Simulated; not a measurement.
## Magnetic state of MnMoN2 from several starts

A self-consistent run ends on one state, which hangs on the start. Several orders of MnMoN2 are therefore started and their energies compared.

Program: an electronic-structure code. Level of theory: PBEsol; plane-wave spin-polarised DFT, collinear, default PAW files, self-consistent single point. Results are calculated unless marked as measured.

In doubt: warnings of the run leave room for a lower electronic state, so energies may not be the lowest and differences between runs may mislead.

**1. Set-up**

It takes space group P6_3/mmc (No. 194, hexagonal). The conventional cell has a = 2.925 Å, b = 2.925 Å, c = 11.113 Å, α = 90.00°, β = 90.00°, γ = 120.00°. Nearest to Mn lie 6 N at 2.25 Å. Nearest to Mo lie 6 N at 2.13 Å. N has 3 Mo at 2.13 Å and 3 Mn at 2.25 Å nearest. Farther neighbours and most contacts between anions are not listed.

As a file:

```cif
data_structure
_symmetry_space_group_name_H-M 'P6_3/mmc'
_symmetry_Int_Tables_number 194
_cell_length_a 2.9250
_cell_length_b 2.9250
_cell_length_c 11.1129
_cell_angle_alpha 90.000
_cell_angle_beta 90.000
_cell_angle_gamma 120.000
_cell_volume 82.34
loop_
_atom_site_label
_atom_site_type_symbol
_atom_site_symmetry_multiplicity
_atom_site_Wyckoff_symbol
_atom_site_fract_x
_atom_site_fract_y
_atom_site_fract_z
_atom_site_occupancy
Mn1 Mn 2 a 0.00000 0.00000 0.00000 1
Mo1 Mo 2 b 0.00000 0.00000 0.75000 1
N1 N 4 f 0.66667 0.33333 0.86657 1
```

**2. Run 1 (ferro ++++)**

A self-consistent run from these starting moments shows which magnetic state they lead to.

All moments start parallel, the simplest order.

File input.yaml:

```yaml
crystal:
  lattice:
    - [2.9249596777, 0.0, 0.0]
    - [-1.4624798388, 2.5330893859, 0.0]
    - [0.0, 0.0, 11.11290431]
  atoms:
    - { symbol: Mn, position: [0.0, 0.0, 0.0], spin: 4.5 }
    - { symbol: Mn, position: [0.0, 0.0, 0.5], spin: 4.5 }
    - { symbol: Mo, position: [0.0, 0.0, 0.75], spin: 2.0 }
    - { symbol: Mo, position: [0.0, 0.0, 0.25], spin: 2.0 }
    - { symbol: "N", position: [0.66666667, 0.33333333, 0.86657287] }
    - { symbol: "N", position: [0.33333333, 0.66666667, 0.36657287] }
    - { symbol: "N", position: [0.66666667, 0.33333333, 0.63342713] }
    - { symbol: "N", position: [0.33333333, 0.66666667, 0.13342713] }
magnetization:
  spin_polarized: true
kpoints:
  mp_grid: { grid: [10, 10, 2] }
hamiltonian:
  xc: pbesol
scf:
  occupations: { method: fermi_dirac, width: 0.1 }
checkpoint:
  write: ground.run
  compress: false
  write_wavefunctions: false
  write_every: 100000
```

Launch:

```sh
> dft run input.yaml --threads 4 --pin off --max-ram 8192MiB --backend cpu --events-out ev --progress --plain --runs-dir out
```

Numbers of over 12 decimals in the logs are rounded to 6 here.

Output:

```text
Engine: dft, aarch64-unknown-linux-gnu
Pseudopotentials: kind: paw
Pseudopotential: Mn, paw, valence charge 15, recommended cutoff 420 eV (normal), Mn.paw
Pseudopotential: Mo, paw, valence charge 14, recommended cutoff 420 eV (normal), Mo.paw
Pseudopotential: N, paw, valence charge 5, recommended cutoff 420 eV (normal), N.paw
Functional definition: PBEsol
  exchange = pbesol_x
  correlation = pbesol_c
Crystal: 8 atoms, lattice volume = 82.338 Å³
Basis set: ecut = 420 eV, 1597 PW (Γ)
Bands: 55, of which v1, the nominal top of the filled ones, is band 39 counted from 1 (38 counted from 0)
Symmetry: 24 space group operations
Space group: P63/mmc (ITA 194), of the structure as read, at distance tolerance 4.4e-5 Å
Magnetic group: BNS 194.263 (UNI 1493), of the structure as read, at distance tolerance 4.4e-5 Å
k-points: 28 of 200
Non-local potential: Mn, projectors of the file, l = 0: 3, l = 1: 2, l = 2: 3, l = 3: 1
Non-local potential: Mo, projectors of the file, l = 0: 3, l = 1: 2, l = 2: 2, l = 3: 1
Non-local potential: N, projectors of the file, l = 0: 2, l = 1: 2, l = 2: 1
PAW form: soft (Blöchl's): semilocal exchange-correlation on the pseudo side does not see the compensation charge
PAW frozen core: Mn, regenerated for the run's functional, and the local potential with it (the file was generated under x = pbe(κ = 0.804, μ = 0.219515), c = pbe(β = 0.066725))
PAW frozen core: Mo, regenerated for the run's functional, and the local potential with it (the file was generated under x = pbe(κ = 0.804, μ = 0.219515), c = pbe(β = 0.066725))
PAW frozen core: N, regenerated for the run's functional, and the local potential with it (the file was generated under x = pbe(κ = 0.804, μ = 0.219515), c = pbe(β = 0.066725))
PAW one-centre angular grid: Mn, 590 points (default); XC on 64 Gauss nodes
PAW one-centre angular grid: Mo, 590 points (default); XC on 64 Gauss nodes
PAW one-centre angular grid: N, 110 points (default); XC on 64 Gauss nodes
Initial density: superposition of atomic densities (chi_scale 0.1, normalization cell, long waves kept (reshape's long-wave potential 0.52 eV rms))
Starting moments: Σ|m| = 13 μB on 4 of 8 sites
Initial wavefunctions: pseudopotential atomic-orbital guess
Functional: x = pbesol(κ = 0.804, μ = 0.123457), c = pbesol(β = 0.046)
SCF iter   1: F=—  HF=-19056.631701 eV  |F-HF|=—  |Δ(HF+E_count)|=         —  Δρ=1.40e-1 (↑1.36e-1 ↓1.40e-1)  dr2=1.13e2  dr2_m=2.52e0  M=7.272 μB ∫|m|=7.307 μB  β_m=0.30  ethr=3.10e-3  ⟨swp⟩=5.8  Hψ=10300  notcnv=0
Mixer restart at iter 1: flushing history
preconditioner: auto → Kerker (q_TF=auto, 2.704 Å⁻¹)  [metal: Δε(μ)=0.006 eV  Ē_g=9.697 eV  σ=0.100 eV  W_gap=0.01  n_scr=26 (ndim 8)  ℏωp=27.8 eV  f_vac=0.000  D(μ)=5.76/eV (n_scr^D=66)]
spin=Collinear: Kerker preconditioning applied to the charge; magnetization (m = ρ↑ − ρ↓) channel mixes plain (no charge-response kernel on spin).
SCF iter   2: F=—  HF=-19055.806496 eV  |F-HF|=—  |Δ(HF+E_count)|=   8.25e-1  Δρ=8.49e-2 (↑8.37e-2 ↓8.49e-2)  dr2=4.78e1  dr2_m=2.08e0  M=6.624 μB ∫|m|=6.779 μB  β_m=0.48  ethr=3.10e-3  ⟨swp⟩=3.0  Hψ=7061  notcnv=0  defer=170
SCF iter   3: F=—  HF=-19050.081557 eV  |F-HF|=—  |Δ(HF+E_count)|=    5.72e0  Δρ=3.76e-2 (↑3.10e-2 ↓3.76e-2)  dr2=9.04e0  dr2_m=4.31e-1  M=6.024 μB ∫|m|=6.309 μB  β_m=0.56  ethr=3.10e-3  ⟨swp⟩=3.2  Hψ=6767  notcnv=0  defer=139
SCF iter   4: F=—  HF=-19048.394158 eV  |F-HF|=—  |Δ(HF+E_count)|=    1.69e0  Δρ=2.17e-2 (↑2.17e-2 ↓2.11e-2)  dr2=1.07e0  dr2_m=2.33e-2  M=6.157 μB ∫|m|=6.397 μB  β_m=0.68  ethr=3.10e-3  ⟨swp⟩=2.5  Hψ=5203  notcnv=0  defer=148
SCF iter   5: F=—  HF=-19049.407051 eV  |F-HF|=—  |Δ(HF+E_count)|=    1.01e0  Δρ=1.43e-2 (↑5.44e-3 ↓1.43e-2)  dr2=1.68e-1  dr2_m=4.56e-2  M=6.548 μB ∫|m|=6.752 μB  β_m=0.84  ethr=1.37e-3  ⟨swp⟩=3.4  Hψ=6331  notcnv=0  defer=120
SCF iter   6: F=—  HF=-19049.596069 eV  |F-HF|=—  |Δ(HF+E_count)|=   1.89e-1  Δρ=5.75e-3 (↑5.75e-3 ↓3.67e-3)  dr2=7.25e-3  dr2_m=1.52e-2  M=6.852 μB ∫|m|=7.038 μB  β_m=0.92  ethr=2.16e-4  ⟨swp⟩=2.5  Hψ=5858  notcnv=0  defer=120
SCF iter   7: F=—  HF=-19049.597644 eV  |F-HF|=—  |Δ(HF+E_count)|=   1.58e-3  Δρ=2.21e-3 (↑1.02e-3 ↓2.21e-3)  dr2=3.32e-3  dr2_m=1.87e-3  M=6.914 μB ∫|m|=7.099 μB  β_m=0.84  ethr=9.30e-6  ⟨swp⟩=2.4  Hψ=5865  notcnv=0  defer=111
SCF iter   8: F=—  HF=-19049.597201 eV  |F-HF|=—  |Δ(HF+E_count)|=   4.43e-4  Δρ=7.64e-4 (↑6.45e-4 ↓7.64e-4)  dr2=2.02e-4  dr2_m=3.54e-4  M=6.898 μB ∫|m|=7.082 μB  β_m=0.92  ethr=4.26e-6  ⟨swp⟩=1.5  Hψ=3365  notcnv=0  defer=111
SCF iter   9: F=—  HF=-19049.597162 eV  |F-HF|=—  |Δ(HF+E_count)|=   3.94e-5  Δρ=4.19e-4 (↑4.19e-4 ↓1.53e-4)  dr2=6.22e-5  dr2_m=5.71e-5  M=6.894 μB ∫|m|=7.077 μB  β_m=0.93  ethr=2.59e-7  ⟨swp⟩=2.0  Hψ=4038  notcnv=0  defer=111
SCF iter  10: F=—  HF=-19049.597153 eV  |F-HF|=—  |Δ(HF+E_count)|=   8.34e-6  Δρ=1.03e-4 (↑1.03e-4 ↓2.81e-5)  dr2=8.21e-6  dr2_m=2.62e-6  M=6.895 μB ∫|m|=7.078 μB  β_m=0.96  ethr=7.97e-8  ⟨swp⟩=1.9  Hψ=3256  notcnv=0  defer=111
SCF iter  11: F=—  HF=-19049.597152 eV  |F-HF|=—  |Δ(HF+E_count)|=   1.28e-6  Δρ=1.32e-5 (↑1.32e-5 ↓5.92e-6)  dr2=7.80e-8  dr2_m=4.88e-8  M=6.894 μB ∫|m|=7.078 μB  β_m=0.98  ethr=1.05e-8  ⟨swp⟩=2.4  Hψ=4292  notcnv=0  defer=111
SCF iter  12: F=-19049.597152 eV  HF=-19049.597152 eV  |F-HF|=3.24e-8  |Δ(HF+E_count)|=   1.37e-9  Δρ=3.58e-6 (↑3.58e-6 ↓2.26e-6)  dr2=3.60e-8  dr2_m=5.63e-10  M=6.894 μB ∫|m|=7.078 μB  ethr=1.00e-10  ⟨swp⟩=1.1  Hψ=8011  notcnv=0
SCF 1 converged in 12 iterations: F = -19049.597152 eV  dr2 = 3.60e-8
  greatest PAW one-centre occupation: 1.002 electrons in one spin orbital (limit 2), on the Mn atom at site 1 (counted from 0), in its partial waves of l = 1
WARN: an SCF from ferrimagnetic starting moments (-4.50, 4.50, 2.00, 2.00, 0.00, 0.00, 0.00, 0.00 Bohr magnetons, atom by atom) was not made, by what the run has read of turns of its moments that order reads lower: the deck asks for what bars it, or types moments that do (magnetization.spin_polarized, in the input reference, names some of the keys), or the run goes by scf.lower_state_search: light, the default, which as a rule tries one only behind a close that has lost an order of both signs, or on which an open d or half-filled 4f shell of a PAW file has lost a moment that was set nearer to Hund's than to what is left; [rest of the remark cut]
SCF converged after 12 iterations
Magnetization: 6.8943 μB (42.4472 up, 35.5528 down)
Absolute magnetization: 7.0855 μB (∫|ρ↑−ρ↓|, with the PAW one-centre terms)
Spin contamination: 0.2240 ħ² per cell (⟨S²⟩ above its minimum at these occupations)
Per-site moments (μB) at R_I (Å): [(3.055905, 0.927014), (3.055905, 0.927014), (0.063709, 0.877959), (0.063709, 0.877959), (0.012479, 0.877959), (0.012479, 0.877959), (0.012479, 0.877959), (0.012479, 0.877959)]
Free energy (F): -19049.597152 eV
Harris-Foulkes:  -19049.597152 eV  (|F-HF|=3.24e-8)
Internal energy: -19049.435800 eV  (E = F + TS)
E sigma→0 (E₀):  -19049.516476 eV
Entropy (-TS):   -0.161352 eV (-20.169 meV/atom)
Fermi energy:    17.197847 eV
--- Per-component energies (eV) ---
  E_band       = -513.054215
  E_kinetic    = 1998.604068
  E_local      = -5979.799907  (includes V_loc(G=0)·N_el)
  E_nonlocal   = 965.614024
  E_hartree    = 2258.702998
  E_xc         = -823.931942
  E_vxc        = -1045.098805  (∫ρ·V_xc dr)
  E_paw        = -9322.552473  (= ΣΔE_a)
  E_vpaw       = -969.788086  (= ΣTr[D̂ρ^β])
  E_aug_tail   = 0.000474  (compensation charges beyond the density's cutoff)
  E_ewald      = -8146.943337
  E_core_change = 0.870295  (= ΣΔE_core)
  E_smearing   = -0.161352  (= −TS)
  E_closure    = -0.000000  (closes the sum)
  Σ components = -19049.597152   (vs F -19049.597152, Δ=0.00e0)
```

The job ended after 7 s (4 threads of Arm Neoverse V1, shared host; peak memory 0.56 GiB; 24 s of CPU time).

Site moment by atom:

```csv
atom,site moment (μB)
Mn1,3.06
Mn2,3.06
Mo3,0.06
Mo4,0.06
N5,0.01
N6,0.01
N7,0.01
N8,0.01
```

The run ends ferromagnetic, with moments up to 3.06 μB; some typed moments fell under 0.15 μB.

**3. Order 2, typed as ferri ++−−**

Now an order with opposed moments, at the same cutoff and smearing.

input.yaml, the sections that differ from step 2:

```yaml
crystal:
  lattice:
    - [2.9249596777, 0.0, 0.0]
    - [-1.4624798388, 2.5330893859, 0.0]
    - [0.0, 0.0, 11.11290431]
  atoms:
    - { symbol: Mn, position: [0.0, 0.0, 0.0], spin: 4.5 }
    - { symbol: Mn, position: [0.0, 0.0, 0.5], spin: 4.5 }
    - { symbol: Mo, position: [0.0, 0.0, 0.75], spin: -2.0 }
    - { symbol: Mo, position: [0.0, 0.0, 0.25], spin: -2.0 }
    - { symbol: "N", position: [0.66666667, 0.33333333, 0.86657287] }
    - { symbol: "N", position: [0.33333333, 0.66666667, 0.36657287] }
    - { symbol: "N", position: [0.66666667, 0.33333333, 0.63342713] }
    - { symbol: "N", position: [0.33333333, 0.66666667, 0.13342713] }
output:
  write_density: true
  write_potential: true
  elf: true
  volumetric_format: npy
# magnetization, kpoints, hamiltonian, scf, checkpoint: as in step 2
```

Output:

```text
[...]
Crystal: 8 atoms, lattice volume = 82.338 Å³
Basis set: ecut = 420 eV, 1597 PW (Γ)
Bands: 55, of which v1, the nominal top of the filled ones, is band 39 counted from 1 (38 counted from 0)
Symmetry: 24 space group operations
[...]
k-points: 28 of 200
[...]
Starting moments: Σ|m| = 13 μB on 4 of 8 sites
[...]
SCF iter   1: F=—  HF=-19056.508218 eV  |F-HF|=—  |Δ(HF+E_count)|=         —  Δρ=1.75e-1 (↑8.28e-2 ↓1.75e-1)  dr2=1.13e2  dr2_m=2.21e0  M=6.243 μB ∫|m|=7.781 μB  β_m=0.30  ethr=3.10e-3  ⟨swp⟩=5.2  Hψ=10168  notcnv=0  defer=73
[...]
SCF iter  12: F=-19049.597152 eV  HF=-19049.597152 eV  |F-HF|=4.25e-8  |Δ(HF+E_count)|=   2.35e-8  Δρ=3.38e-6 (↑3.38e-6 ↓3.35e-6)  dr2=4.64e-8  dr2_m=8.44e-11  M=6.894 μB ∫|m|=7.078 μB  ethr=1.16e-10  ⟨swp⟩=8.3  Hψ=10409  notcnv=0
SCF 1 converged in 12 iterations: F = -19049.597152 eV  dr2 = 4.64e-8
[...]
Symmetry: 12 space group operations
SCF iter   1: F=—  HF=-19056.572449 eV  |F-HF|=—  |Δ(HF+E_count)|=         —  Δρ=1.57e-1 (↑1.14e-1 ↓1.57e-1)  dr2=1.13e2  dr2_m=2.39e0  M=-0.675 μB ∫|m|=7.489 μB  β_m=0.30  ethr=3.10e-3  ⟨swp⟩=5.2  Hψ=10066  notcnv=0  defer=154
[...]
SCF iter  14: F=-19049.681181 eV  HF=-19049.681181 eV  |F-HF|=7.26e-9  |Δ(HF+E_count)|=  8.37e-10  Δρ=1.25e-6 (↑7.58e-7 ↓1.25e-6)  dr2=7.57e-9  dr2_m=2.11e-10  M=-0.000 μB ∫|m|=7.115 μB  ethr=2.19e-11  ⟨swp⟩=8.5  Hψ=9320  notcnv=0
SCF 2 converged in 14 iterations: F = -19049.681181 eV  dr2 = 7.57e-9
[...]
WARN: the run's close named another order or size of the moments than the input gives or it holds, and an SCF from ferrimagnetic starting moments (-4.50, 4.50, -2.00, -2.00, 0.00, 0.00, 0.00, 0.00 Bohr magnetons, atom by atom) closed 84.03 meV lower in free energy than the state that the run had reached: every number and product of the report is of that SCF, unless a later one, a look outside its group or a two-sided [...]
SCF converged after 14 iterations
Magnetization: -0.0000 μB (39.0000 up, 39.0000 down)
Absolute magnetization: 7.1326 μB (∫|ρ↑−ρ↓|, with the PAW one-centre terms)
[...]
Per-site moments (μB) at R_I (Å): [(-3.131889, 0.927014), (3.131881, 0.927014), (9.692698124630477e-7, 0.877959), (9.692698122284748e-7, 0.877959), (-0.011354, 0.877959), (0.011353, 0.877959), (0.011353, 0.877959), (-0.011354, 0.877959)]
Free energy (F): -19049.681181 eV
[...]
Internal energy: -19049.556672 eV  (E = F + TS)
E sigma→0 (E₀):  -19049.618926 eV
Entropy (-TS):   -0.124509 eV (-15.564 meV/atom)
Fermi energy:    17.168482 eV
[...]
--- Band table (eV; the first three rows and the last of 56) ---
  k-point 0 ↑: bands = [... 35 lower, 15.5713, 15.5713, 15.9811, 16.9446, 17.3903, 17.3903, 18.3570, 18.3570, ... 12 higher]
  k-point 1 ↑: bands = [... 35 lower, 15.7069, 15.7069, 15.7736, 17.2852, 17.2852, 17.2922, 18.1861, 18.1861, ... 12 higher]
  k-point 2 ↑: bands = [... 35 lower, 15.3883, 15.5916, 16.1550, 16.9971, 17.4946, 17.5825, 18.2571, 18.2936, ... 12 higher]
  k-point 27 ↓: bands = [... 35 lower, 15.6154, 16.0565, 16.6284, 16.8556, 17.6425, 17.8435, 18.2077, 18.3352, ... 12 higher]
```

Elapsed: 16 s, on 4 threads; peak memory 0.57 GiB.

Site moment by atom:

```csv
atom,site moment (μB)
Mn1,-3.13
Mn2,3.13
Mo3,0.00
Mo4,0.00
N5,-0.01
N6,0.01
N7,0.01
N8,-0.01
```

The run ends antiferromagnetic, with moments up to 3.13 μB; some typed moments turned over, 10.5 meV an atom below the first run in free energy.

Spin density in the ac plane at fractional y = 0.000, with atoms of Mn and Mo within 0.2 Å of it.

Ten even steps from '_' (-5.7 e/Å³) to '@' (5.7 e/Å³), each cell a mean:
```
..::--====================--::
==============================
============++++++++==========
++++++++++============++++++++
====++====================++==
==++++++++============++++++++
++++====++++++++++++++++====++
======++++++++++++++++++++====
==========++++++++++==========
++++++++++++++====++++++++++++
**++++++++++++++++++++++++++++
@@%%##++++++++++++++++++++##%%
%%##**++++++++++++++++++++**##
++++++++++++++++++++++++++++++
++++++++++++========++++++++++
==========++++++++++++========
++++==++++++++++++++++++++==++
++========++++++++++++========
====++++================++++==
++++++====================++++
++++++++++++==========++++++++
==============++++============
--============================
__..::====================::..
```
Columns run along a (2.9 Å), rows up along c (11.1 Å). Atoms in or near the plane, at fractional coordinates: Mn at (0.00, 0.00), Mn at (0.00, 0.50), Mo at (0.00, 0.75), Mo at (0.00, 0.25).

Valence density in the ac plane at fractional y = 0.000, with atoms of Mn and Mo within 0.2 Å of it. It is the smooth field of the valence electrons, not physical close to the nuclei.

Ten steps, logarithmic in the rise over the least value, from '_' (0 e/Å³) to '@' (24 e/Å³), each cell a mean:
```
@@%%##++::..________..::++##%%
====--....____________....--==
________................______
::::..........::::..........::
**++++==::............::==++++
####**++==::..____..::==++**##
##****++--::........::--++****
====--::................::--==
..............::::............
......____............____....
****++--..____________..--++**
@@@@%%++--..________..--++%%@@
@@%%##++::..________..::++##%%
====--....____________....--==
________................______
::::..........::::..........::
**++++==::............::==++++
####**++==::..____..::==++**##
##****++--::........::--++****
====--::................::--==
..............::::............
......____............____....
****++--..____________..--++**
@@@@%%++--..________..--++%%@@
```
Columns run along a (2.9 Å), rows up along c (11.1 Å). Atoms in or near the plane, at fractional coordinates: Mn at (0.00, 0.00), Mn at (0.00, 0.50), Mo at (0.00, 0.75), Mo at (0.00, 0.25).

ELF in the ac plane at fractional y = 0.000, with atoms of Mn and Mo within 0.2 Å of it. It is the smooth field of the valence electrons, not physical close to the nuclei.

Ten even steps from '0' (0.13) to '9' (0.87), each cell a mean:
```
886310000001368
221001233210012
000135677653100
221124677642112
776311233211367
357851011015875
677631122113677
553112455421135
111135677653111
000013566531000
543100122100134
997520000002579
886310000001368
221001233210012
000135677653100
221124677642112
776311233211367
357851011015875
677631122113677
653112455421135
111135677653111
000013566531000
543100122100134
997520000002579
```
Columns run along a (2.9 Å), rows up along c (11.1 Å). Atoms in or near the plane, at fractional coordinates: Mn at (0.00, 0.00), Mn at (0.00, 0.50), Mo at (0.00, 0.75), Mo at (0.00, 0.25).

[end of part 1 of 2]

[Logs and program files are shortened in this print: banners, set-up blocks, solver, clock and traceback lines can be left out without a mark of their own.]

[Logs are printed without paths, hosts, clocks, repeated set-up lines and the standing remarks that a program may print on its own settings, such as how far it seeks lower states.]

[Hosts, paths, dates, database ids (printed as entryN), source tags and the programs' standing remarks are cut or masked in the printed files.]

[Where a cell is said to come from a database of computed structures, the database is the Materials Project.]
